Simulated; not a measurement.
**N_i (void) in SrO (Fm-3m): charge-transition levels and formation energies**

Aim: at which Fermi levels does N_i (void) in SrO (Fm-3m) change its charge? The model is a cell of 54 host atoms with 1 N put in.

Method: place-levels on r2SCAN runs: charge-transition levels and formation energies with image-charge correction and potential alignment at the atomic sites; PAW set soft_1.

## 1. Starting point

The cell holds 55 atoms: 27 Sr, 27 O and 1 N. Cell: a = 10.947 Å, b = 10.947 Å, c = 10.947 Å, α = 60.0°, β = 60.0°, γ = 60.0°. It derives from SrO (space group Fm-3m). Nearest the centre at fractional (0.250, 0.250, 0.917): N55 at 0.00 Å, O26 at 2.23 Å, Sr1 at 2.23 Å, Sr11 at 2.23 Å, O20 at 2.23 Å, Sr23 at 2.23 Å, O8 at 2.23 Å, O30 at 2.23 Å.

Coordinates:

```xyz
55
Lattice="0.0000 7.7404 7.7404 7.7404 0.0000 7.7404 7.7404 7.7404 0.0000" Properties=species:S:1:pos:R:3 pbc="T T T"
Sr    2.5801    2.5801    2.5801
O     0.0000    0.0000    0.0000
Sr    5.1603    5.1603    2.5801
O     2.5801    2.5801    0.0000
Sr    7.7404    7.7404    2.5801
O     5.1603    5.1603    0.0000
Sr    5.1603    2.5801    5.1603
O     2.5801    0.0000    2.5801
Sr    7.7404    5.1603    5.1603
O     5.1603    2.5801    2.5801
Sr   10.3205    7.7404    5.1603
O     7.7404    5.1603    2.5801
Sr    7.7404    2.5801    7.7404
O     5.1603    0.0000    5.1603
Sr   10.3205    5.1603    7.7404
O     7.7404    2.5801    5.1603
Sr   12.9007    7.7404    7.7404
O    10.3205    5.1603    5.1603
Sr    2.5801    5.1603    5.1603
O     0.0000    2.5801    2.5801
Sr    5.1603    7.7404    5.1603
O     2.5801    5.1603    2.5801
Sr    7.7404   10.3205    5.1603
O     5.1603    7.7404    2.5801
Sr    5.1603    5.1603    7.7404
O     2.5801    2.5801    5.1603
Sr    7.7404    7.7404    7.7404
O     5.1603    5.1603    5.1603
Sr   10.3205   10.3205    7.7404
O     7.7404    7.7404    5.1603
Sr    7.7404    5.1603   10.3205
O     5.1603    2.5801    7.7404
Sr   10.3205    7.7404   10.3205
O     7.7404    5.1603    7.7404
Sr   12.9007   10.3205   10.3205
O    10.3205    7.7404    7.7404
Sr    2.5801    7.7404    7.7404
O     0.0000    5.1603    5.1603
Sr    5.1603   10.3205    7.7404
O     2.5801    7.7404    5.1603
Sr    7.7404   12.9007    7.7404
O     5.1603   10.3205    5.1603
Sr    5.1603    7.7404   10.3205
O     2.5801    5.1603    7.7404
Sr    7.7404   10.3205   10.3205
O     5.1603    7.7404    7.7404
Sr   10.3205   12.9007   10.3205
O     7.7404   10.3205    7.7404
Sr    7.7404    7.7404   12.9007
O     5.1603    5.1603   10.3205
Sr   10.3205   10.3205   12.9007
O     7.7404    7.7404   10.3205
Sr   12.9007   12.9007   12.9007
O    10.3205   10.3205   10.3205
N     9.0305    9.0305    3.8702
```

The host's dielectric constants go in as inputs: 3.86 for the electrons alone, 21.43 with the ions, computed on the host (DFPT, PBEsol, on the r2SCAN cell), and a cell off the functional's own equilibrium shifts the ionic part.

The cell's shortest repeat is 10.9 Å.

## 2. Charge states

A transition level is the Fermi level at which two charge states cost the same, so each charge needs its own total energy, at its own relaxed structure.

Each atom starts 0.05 Å or so off its site in a random direction: a symmetric start keeps its symmetry, and would miss off-centre moves and Jahn–Teller distortions. Forces are taken at one point at (¼, ¼, ¼). The cell holds 1 electron more than the neutral one, with a uniform background that keeps it neutral on the whole.

The sampling was tested on the host first: at the k-points planned (1x1x1 shifted 0.25 0.25 0.25) its energy lies 0.003 eV an atom from the dense-mesh value, under the bound of 0.02 eV set for this test; that bounds the host's error, not the defect's.

One of the inputs; charge, spin and start change from state to state.

Input file qm1.relax_smeared/input.yaml:

```yaml
crystal:
  lattice:
    - [0.0, 2.58013597, 2.58013597]
    - [2.58013597, 0.0, 2.58013597]
    - [2.58013597, 2.58013597, 0.0]
  atoms:
    - { symbol: Sr, position: [0.5, 0.5, 0.5] }
    - { symbol: O, position: [0.0, 0.0, 0.0] }
  supercell: [3, 3, 3]
  defects: [{ interstitial: { symbol: "N", position: [0.25, 0.25, 0.916667] } }]
total_charge: -1
basis:
  ecutwfc: 500
  xc_grid: 2
hamiltonian:
  xc: r2scan
  pseudopotentials: { kind: paw, paw: { folder: soft_1 } }
kpoints:
  mp_grid: { grid: [1, 1, 1], shift: [0.25, 0.25, 0.25] }
scf:
  occupations: { method: fermi_dirac, width: 0.01 }
  max_iter: 80
output:
  forces: true
  charged_corrections: { epsilon: 3.86, static_epsilon: 21.43 }
relax:
  f_tol: 0.02
  max_steps: 80
  random_displacement: { amplitude: 0.05, seed: 3368 }
checkpoint:
  write: "../qm1.relax_smeared.run"
  compress: false
  write_wavefunctions: true
  write_every: 100000
```

Started as:

```sh
dft run input.yaml --threads 4 --pin off --max-ram 15073MiB --backend cpu --events-out ev --progress --plain --runs-dir out
```

Defect states can disperse in a cell of this size, so the energy is taken again at a 2×2×2 shifted mesh, on the relaxed structure.

The run of this state that the levels use, under r2SCAN:

Input file qm1.point/input.yaml:

```yaml
crystal:
  checkpoint: "../qm1.relax_smeared.run"
  host: checkpoint
total_charge: -1
basis:
  ecutwfc: 500
  xc_grid: 2
hamiltonian:
  xc: r2scan
  pseudopotentials: { kind: paw, paw: { folder: soft_1 } }
kpoints:
  mp_grid: { grid: [2, 2, 2], shift: [0.5, 0.5, 0.5] }
scf:
  occupations: { method: fermi_dirac, width: 0.01 }
  max_iter: 80
output:
  forces: true
  eigenvalues: true
  charged_corrections:
    epsilon: 3.86
    static_epsilon: 21.43
    defect_position: [0.25, 0.25, 0.916667]
  eigenstates: { localisation: true }
  populations: true
  band_densities: [{ bands: [v1, v1] }, { bands: [c1, c1] }]
  write_density: true
  write_potential: true
  volumetric_format: npy
  elf: true
checkpoint:
  read: "../qm1.relax_smeared.run"
  write: "../qm1.point.run"
  compress: false
  write_wavefunctions: false
  write_every: 100000
```

Relaxations under r2SCAN at one point at (¼, ¼, ¼); times on 4 threads of Arm Neoverse V2, shared host:

| charge | moment (μB) | occupations | outcome | steps | largest displacement against the far atoms (Å) | time |
| --- | --- | --- | --- | --- | --- | --- |
| −1 | 0 | fixed | not converged | - | - | 92 s |
| −1 | 0 | fermi-dirac | converged | 19 | 1.92 | 6.2 min |
| 0 | 1 | fixed | converged | 26 | 1.79 | 22 min |
| +1 | 0 | fixed | not converged | - | - | 88 s |
| +1 | 0 | fermi-dirac | converged | 12 | 0.61 | 3.9 min |
| −1 | 2 | fixed | converged | 7 | 0.41 | 4.5 min |
| +1 | 2 | fixed | converged | 18 | 1.78 | 11 min |

Single points under r2SCAN at a 2×2×2 shifted mesh; times on 4 threads of Arm Neoverse V2, shared host:

| charge | moment (μB) | occupations | outcome | time |
| --- | --- | --- | --- | --- |
| −1 | 0 | fermi-dirac | converged | 1.8 min |
| 0 | 1 | fermi-dirac | converged | 4.1 min |
| +1 | 0 | fermi-dirac | converged | 1.8 min |
| −1 | 2 | fermi-dirac | converged | 4.1 min |
| +1 | 2 | fermi-dirac | converged | 4.2 min |

Distances (Å) from N55 to the nearest atoms after relaxation with r2SCAN:

| charge | moment (μB) | 1. | 2. | 3. | 4. | 5. | 6. |
| --- | --- | --- | --- | --- | --- | --- | --- |
| −1 | 0 | O 1.41 | Sr 2.18 | Sr 2.57 | Sr 2.57 | Sr 2.57 | Sr 2.57 |
| −1 | 2 | Sr 2.26 | Sr 2.37 | Sr 2.38 | Sr 2.38 | O 2.44 | O 2.44 |
| 0 | 1 | O 1.34 | Sr 2.32 | Sr 2.47 | Sr 2.60 | Sr 2.60 | Sr 3.06 |
| +1 | 0 | O 1.50 | O 1.50 | Sr 2.33 | Sr 2.33 | Sr 2.56 | Sr 2.57 |
| +1 | 2 | O 1.25 | Sr 2.46 | Sr 2.49 | Sr 2.70 | Sr 2.76 | O 3.12 |

## 3. Placing the levels, r2SCAN

A charged cell interacts with its images and the background, and its potential has another zero than the host's. place-levels removes the first by a point-charge model, screened by the static dielectric constant since the ions have relaxed around the charge, and the second by comparing potentials at atoms far from the defect.

The host is a run of the defect-free crystal in the same cutoffs, grids and k-points, so that basis and sampling errors cancel in part in the differences. Its band edges come from a run of the primitive cell that searches the zone for them. Chemical potentials are energies per atom of N (N2 molecule), run with the same functional and cutoff.

Input file levels.point.yaml:

```yaml
host:
  run: host.point.run
  levels_from: { run: edges.point.run }
states: [qm1.point.run, q0_M1.point.run, qp1.point.run, qm1_M2.point.run, qp1_M2.point.run]
geometry_from:
  qm1.point.run: qm1.relax_smeared.run
  q0_M1.point.run: q0_M1.relax.run
  qp1.point.run: qp1.relax_smeared.run
  qm1_M2.point.run: qm1_M2.relax.run
  qp1_M2.point.run: qp1_M2.relax.run
chemical_potentials:
  "N":
    energy: -384.814403
    dataset: "<sha256 of the dataset>"
epsilon: 3.86
static_epsilon: 21.43
vertical:
  - { from: qm1.point.run, to: qm1.point_neutral.run }
  - { from: qp1.point.run, to: qp1.point_neutral.run }
  - { from: qm1_M2.point.run, to: qm1_M2.point_neutral.run }
  - { from: qp1_M2.point.run, to: qp1_M2.point_neutral.run }
```

Started as:

```sh
dft place-levels levels.point.yaml -- --threads 4 --pin off --max-ram 15073MiB
```

Numbers of over 12 decimals in the logs are rounded to 6 here.

Log:

```text
[... repeated set-up lines and file paths are left out, and long positions are rounded to six places ...]
(+1/0) 1.238 eV above the valence edge, 2.560 eV under the conduction edge
(0/-1) 1.819 eV above the valence edge, 1.980 eV under the conduction edge
formation energy of charge +1: +2.512 eV with the Fermi level at the valence edge
formation energy of charge 0: +3.750 eV with the Fermi level at the valence edge
formation energy of charge -1: +5.569 eV with the Fermi level at the valence edge
vertical -1 to 0: no energy, since no alignment is typed
  the change from vertical[0].from (qm1.point.run) to vertical[0].to (qm1.point_neutral.run): by its potential at epsilon 3.86 it stands at 0.304 0.034 0.969, with an rms radius of about 1.7 Å (0.9 1.1 0.9 Å across the planes of the cell's vectors); [...]
vertical +1 to 0: no energy, since no alignment is typed
  the change from vertical[1].from (qp1.point.run) to vertical[1].to (qp1.point_neutral.run): by its potential at epsilon 3.86 it stands at 0.324 0.660 0.990, with an rms radius of about 5.6 Å (3.1 3.4 3.1 Å across the planes of the cell's vectors); [...]
vertical -1 to 0: no energy, since no alignment is typed
  the change from vertical[2].from (qm1_M2.point.run) to vertical[2].to (qm1_M2.point_neutral.run): by its potential at epsilon 3.86 it stands at 0.248 0.269 0.983, with an rms radius of about 2.3 Å (1.6 1.4 1.0 Å across the planes of the cell's vectors); [...]
vertical +1 to 0: no energy, since no alignment is typed
  the change from vertical[3].from (qp1_M2.point.run) to vertical[3].to (qp1_M2.point_neutral.run): by its potential at epsilon 3.86 it stands at 0.330 0.303 0.701, with an rms radius of about 1.6 Å (0.7 1.0 1.0 Å across the planes of the cell's vectors); [...]
  edges by r2scan of host.levels_from (edges.point.run), its mesh sampled to repeats of 32.84 Å (the valence edge +0.086 eV and the conduction edge -0.223 eV from those of the host's own run), gap 3.799 eV; the host is sampled to repeats of 21.89 Å
  the defect's cells are sampled to repeats of 21.89 Å, like sampling
  charge +1: -111820.7656 eV with its correction of +0.241 eV, at epsilon 21.43, aligned at sites: +0.1419 eV, mean over 22 atomic sites at or beyond 5.47 Å from the defect at [0.2500, 0.2500, 0.9167], with +0.000000 for the charge's moments and without [...]
  charge 0: +0.000 eV for its dipole among its images, +0.000 omitted
  charge -1: -111802.6762 eV with its correction of -0.001 eV, at epsilon 21.43, aligned at sites: +0.1002 eV, mean over 22 atomic sites at or beyond 5.47 Å from the defect at [0.2500, 0.2500, 0.9167], with +0.000000 for the charge's moments and without [...]
  charge +1: states[2] (qp1.point.run) stands 1.420 eV higher, with a moment of 0.00 μB against 2.00
  charge -1: states[3] (qm1_M2.point.run) stands 2.611 eV higher, with a moment of 2.00 μB against 0.00
  of states[4] (qp1_M2.point.run): its displacements don't fall off away from the defect: farther atoms stand 0.037 Å off the host's places. [...]
  of states[1] (q0_M1.point.run): its displacements don't fall off away from the defect: farther atoms stand 0.038 Å off the host's places. [...]
  of states[0] (qm1.point.run): its displacements don't fall off away from the defect: farther atoms stand 0.051 Å off the host's places. [...]
  of states[2] (qp1.point.run): it parts from the run at its places by a charge that spreads by about 3.4 Å along one vector (1.5 Å or more is wide), by its potential at epsilon 3.86, taken for that of held ions (one typed too small widens it), where the cell [...]
  of states[3] (qm1_M2.point.run): it parts from the run at its places by a charge that spreads by about 1.6 Å along one vector (1.5 Å or more is wide), by its potential at epsilon 3.86, taken for that of held ions (one typed too small widens it), where the [...]
  of vertical[0].from (qm1.point.run): its displacements don't fall off away from the defect: farther atoms stand 0.051 Å off the host's places. [...]
  of vertical[0].to (qm1.point_neutral.run): its displacements don't fall off away from the defect: farther atoms stand 0.051 Å off the host's places. [...]
  of vertical[1].from (qp1.point.run): its displacements don't fall off away from the defect: farther atoms stand 0.052 Å off the host's places. [...]
  of vertical[1].to (qp1.point_neutral.run): its displacements don't fall off away from the defect: farther atoms stand 0.052 Å off the host's places. [...]
  of vertical[2].from (qm1_M2.point.run): its displacements don't fall off away from the defect: farther atoms stand 0.024 Å off the host's places. [...]
  of vertical[2].to (qm1_M2.point_neutral.run): its displacements don't fall off away from the defect: farther atoms stand 0.024 Å off the host's places. [...]
  of vertical[3].from (qp1_M2.point.run): its displacements don't fall off away from the defect: farther atoms stand 0.037 Å off the host's places. [...]
  of vertical[3].to (qp1_M2.point_neutral.run): its displacements don't fall off away from the defect: farther atoms stand 0.037 Å off the host's places. [...]
```

Run time: 0.55 s. Hardware: 4 threads of Arm Neoverse V2, shared host.

Levels between the charges placed, in eV above the valence top:

|  | gap (eV) | (+1/0) | (0/−1) |
| --- | --- | --- | --- |
| r2SCAN | 3.80 | 1.24 | 1.82 |

Corrections by state:

| charge | moment (μB) | image terms and alignment (eV) | band filling (eV) | ε used | over the lowest of its charge, as the program ranks them, band filling apart (eV) |
| --- | --- | --- | --- | --- | --- |
| +1 | 2.0 | 0.241 | - | 21.43 | 0.000 |
| 0 | 1.0 | 0.000 | - | - | 0.000 |
| −1 | 0.0 | -0.001 | - | 21.43 | 0.000 |
| +1 | 0.0 | 0.219 | - | 21.43 | 1.420 |
| −1 | 2.0 | 0.041 | - | 21.43 | 2.611 |

The charged structures listed were also run neutral, and place-levels reads from each pair, by the potential or the spins, how wide the charge is by which they differ; that can be the carrier of either run.

| charge | rms radius (Å) | spread where it is widest against the cell (Å) | wide from (Å) | reading |
| --- | --- | --- | --- | --- |
| +1 | 1.6 | 1.00 | 1.55 | narrow |
| −1 | 1.7 | 1.08 | 1.55 | narrow |

The neutral runs of these pairs need not share the spin of the lowest neutral state, and very wide values only mean spread over the cell.

From the program's caveats on the states, each cut to its opening words:

- charge +1 (2 μB): its displacements don't fall off away from the defect: farther atoms stand 0.037 Å off the host's places
- charge +1 (2 μB), 0 (1 μB), −1 (2 μB): flagged: stability check not made
- charge 0 (1 μB): its displacements don't fall off away from the defect: farther atoms stand 0.038 Å off the host's places
- charge −1: its displacements don't fall off away from the defect: farther atoms stand 0.051 Å off the host's places
- charge +1: it parts from the run at its places by a charge that spreads by about 3.4 Å along one vector (1.5 Å or more is wide), by its potential at epsilon 3.86, taken [...]
- charge +1: its displacements don't fall off away from the defect: farther atoms stand 0.052 Å off the host's places
- charge −1 (2 μB): it parts from the run at its places by a charge that spreads by about 1.6 Å along one vector (1.5 Å or more is wide), by its potential at epsilon 3.86, taken [...]
- charge −1 (2 μB): its alignment with the host at atomic sites is doubtful: the mean over the far sites moves by -0.0517 eV from their farther parts to their nearer, more than [...]
- charge −1 (2 μB): its displacements don't fall off away from the defect: farther atoms stand 0.024 Å off the host's places

Chemical potentials of the elements' reference phases, run alike. Formation energies (elemental references), with the Fermi level at the valence top and at the conduction bottom (gap 3.80 eV):

| charge | at valence top (eV) | at conduction bottom (eV) | correction included (eV) |
| --- | --- | --- | --- |
| +1 | 2.51 | 6.31 | 0.24 |
| 0 | 3.75 | 3.75 | 0.00 |
| −1 | 5.57 | 1.77 | 0.00 |

```
Fermi level (eV)  lowest formation energy (eV)
            0.00                          2.51
            0.35                          2.86
            0.69                          3.20
            1.04                          3.55
            1.38                          3.75
            1.73                          3.75
            2.07                          3.50
            2.42                          3.15
            2.76                          2.81
            3.11                          2.46
            3.45                          2.12
            3.80                          1.77
```

## 4. Results

| Item | Value |
| --- | --- |
| gap of the host | 3.80 eV (r2SCAN) |
| level (plus 1/0) | 1.24 eV above the valence top |
| level (0/minus 1) | 1.82 eV above the valence top |
| lowest of the charges placed, just above the valence top (0.02 eV) | +1 |
| lowest of the charges placed, just below the conduction bottom (0.02 eV) | −1 |
| lowest formation energy at mid-gap of the charges run, elemental references | 3.67 eV |

**Reading.** Of the charges placed (−1, 0 and +1), the lowest changes at 1.24 eV (+1/0) and 1.82 eV (0/−1) above the valence top, in a gap of 3.80 eV. Charges above +1 and below −1 were not placed, so these runs say nothing of levels that involve them. States placed: +1 at 2 μB and 0 μB; 0 at 1 μB; −1 at 0 μB and 2 μB. Other spin states or structures, where not listed, weren't placed. At charge −1, 0 and +1 the atom put in ends up to 1.9 Å from its starting place, so the name tells the start alone and the levels can join different sites. N is taken at its element; compounds, which aren't counted here, bound the chemical potentials and would shift these formation energies. The program doubts the alignment of potentials for at least one state, a sign that the cell is small. Keep in mind: r2SCAN makes the gap too small and tends to spread out bound carriers; where a gas molecule sets a chemical potential or the host's formation energy, its binding is uncorrected.

[Logs are printed without paths, hosts, clocks, repeated set-up lines and the standing remarks that a program may print on its own settings, such as how far it seeks lower states.]

[Hosts, paths, dates, database ids (printed as entryN), source tags and the programs' standing remarks are cut or masked in the printed files.]

[Where a table of states has a column of steps, it counts the stored structures, which are thinned; the runs took as many ionic steps or more.]

[A defect's name tells the site on which it was built; relaxed atoms can leave that site.]

[For some hosts the program warned that the k-mesh of the response run may be too coarse for force constants and the static dielectric constant; such warnings are not shown here.]
